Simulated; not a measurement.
# Calculated records

ZrIr3: spectral function in the small cell's zone. Symmetry: Pm-3m, No. 221, cubic system. The conventional cell has a = 3.940 Å, b = 3.940 Å, c = 3.940 Å, α = 90.00°, β = 90.00°, γ = 90.00°. Nearest to Ir lie 8 Ir at 2.79 Å and 4 Zr at 2.79 Å. Nearest to Zr lie 12 Ir at 2.79 Å. Farther neighbours are not listed. The calculation used DFT, LDA, plane-wave PAW, default files, scalar-relativistic, with cutoff 420 eV, 8×8×8 k-mesh, Fermi-Dirac occupations, smearing width 0.05 eV, photon energies (21.2, 150, 1486.7, 5950, 8047.8) eV, gaussian fwhm 0.35 eV, lorentzian fwhm at zero 0.1 eV, lorentzian slope 0.05 eV per eV, sample temperature 77 K, light unpolarised, analyser angle 54.7 deg from the beam (unpolarised) or the polarisation (linear), emission gaussian fwhm 0.3 eV, DOS k mesh 12×12×12, DOS method tetrahedron, spectral half width 0.1 eV, supercell matrix ([-1, 1, 1], [1, -1, 1], [1, 1, -1]), primitive lattice ([0.0, 1.97, 1.97], [1.97, 0.0, 1.97], [1.97, 1.97, 0.0]) Å, paw. The least gap of the main run, on its meshes and path is under 0.05 eV or none. The weight of the stored levels near the edges (6 eV each way at most) held by levels of under half a state is 37 %, in 9.6 levels a point and the strongest listed peak within 13 eV of the zero, at 1486.7 eV is 2.0 eV binding, mostly Ir 5d. The strongest listed peak within 13 eV of the zero, at 21.2 eV is 2.0 eV binding, mostly Ir 5d. The Ir 5d centre of the filled part is -3.04 eV (7.9 states an atom). It took 1 run, 3.3 s in all on 4 threads of Intel Xeon Platinum 8559C (Emerald Rapids), shared host (the runs of this entry). In ZrIr3, 41 % of the unfolded weight of the stored levels near the edges (6 eV each way at most) lies in levels of weight 0.8 or more, which follow one band of the small cell, and 37 % in levels under 0.5; close or degenerate levels can share a band's weight without a visible splitting, and the cell has no clear gap on its mesh. At 21.2 eV the valence spectrum has its highest listed peaks within 10.8 eV at 1.2 eV (Ir 5d), 2.0 eV (Ir 5d), 3.0 eV (Ir 5d) and 4.8 eV (Ir 5d). Spin–orbit coupling is left out, which matters for the heavy atoms here.

[Hosts, paths, dates, database ids (printed as entryN), source tags and the programs' standing remarks are cut or masked in the printed files.]

[Maps of the electrostatic potential energy from the program leave out the sawtooth potential of an applied field or a dipole correction, so their vacuum need not be flat; work functions include it.]
